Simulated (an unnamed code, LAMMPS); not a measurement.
**What do other settings change for glassy 63GeO2-37SiO2 (mol %) (105 atoms)?**

Density of this cell: 2.97 g/cm³. The cell holds 105 atoms: 22 Ge, 13 Si and 70 O. Cell: a = 11.996 Å, b = 11.996 Å, c = 11.996 Å, α = 90.0°, β = 90.0°, γ = 90.0°. 105 atoms (22 Ge, 13 Si, 70 O) placed at random at 3.15 g/cm³, melted at 4000 K for 10 ps at fixed volume with the Morse and Coulomb pair potential with partial charges (Pedone, Malavasi, Menziani, Cormack and Segre, J. Phys. Chem. B 110, 11780 (2006)). Quenched from 4000 K to 300 K at 25 K/ps and fixed volume, held 10 ps at zero pressure, then minimised at fixed cell.

Geometry: as built.

Reference run: Kohn-Sham DFT, PBE, PAW (set soft_2), plane waves (unnamed code), cutoff 420 eV, Γ point, fermi-dirac smearing of 0.05 eV.

| Quantity | Value |
| --- | --- |
| r.m.s. force component | 0.8129 eV/Å |
| pressure | 4.24 GPa |
| gap (highest filled to lowest empty level) | 1.695 eV |
| SCF cycles | 10 |
| time | 6.7 s on 8 threads of AMD EPYC 9R45, shared host |

Q: Estimate how much each variant changes the results, and its time and memory.
- cutoff 300 eV
- r2SCAN+rVV10 (500 eV)
- JTH PAW set (1380 eV)
- functional RPBE
- k-mesh 2×2×2
- charge +1 (smearing 0.025 eV, spin polarised)
- basis.ecutrho_ratio = 4

Each row is set against the plane-wave reference (Kohn-Sham DFT, PBE, PAW (set soft_2), plane waves; r.m.s. force component 0.813 eV/Å). Energies are set beside the reference only for runs with its functional, potentials and electron count. The program adds a Pulay correction for the finite basis to its stress, so pressure follows the cutoff otherwise than in a code without one. Times are for 8 threads of AMD EPYC 9R45, shared host. The reference's time includes ELF and grids, which some other runs skip.

```tsv
run	Δ force, r.m.s. (meV/Å)	share of r.m.s. force (%)	Δ energy (meV/atom)	Δ pressure (GPa)	Δ gap (eV)	cycles	time	host memory (GiB)
reference	-	-	-	-	-	10	6.7 s	2.6
cutoff 300 eV	65.1	8.00	342	0.757	-0.0196	9	4.2 s	1.8
r2SCAN+rVV10 (500 eV)	135	16.6	-	-5.33	0.570	10	45 s	6.5
JTH PAW set (1380 eV)	91.7	11.3	-	-0.186	-0.0222	12	47 s	15
functional RPBE	67.3	8.28	-	2.61	0.073	10	6.8 s	2.6
k-mesh 2×2×2	3.49	0.429	-0.782	0.0131	0.0017	10	70 s	12
charge +1 (smearing 0.025 eV, spin polarised)	238	29.3	-	-	-	26	21 s	4.4
basis.ecutrho_ratio = 4	0	1.0e-4	0	0	0	10	7 s	2.6
```

Basis.ecutrho_ratio = 4 had no effect here: forces stay within 0.002 meV/Å and the energy within 0.002 meV/atom. Among the changes of functional, dispersion, potentials or spin set against this reference, r2SCAN+rVV10 (500 eV) moves the forces most, by 135 meV/Å r.m.s. (17 %). Among numerical settings that move the forces the force difference runs from 3.5 meV/Å (k-mesh 2×2×2) to 65 meV/Å (cutoff 300 eV). 

[Logs are printed without paths, hosts, clocks, repeated set-up lines and the standing remarks that a program may print on its own settings, such as how far it seeks lower states.]

[Hosts, paths, dates, database ids (printed as entryN), source tags and the programs' standing remarks are cut or masked in the printed files.]
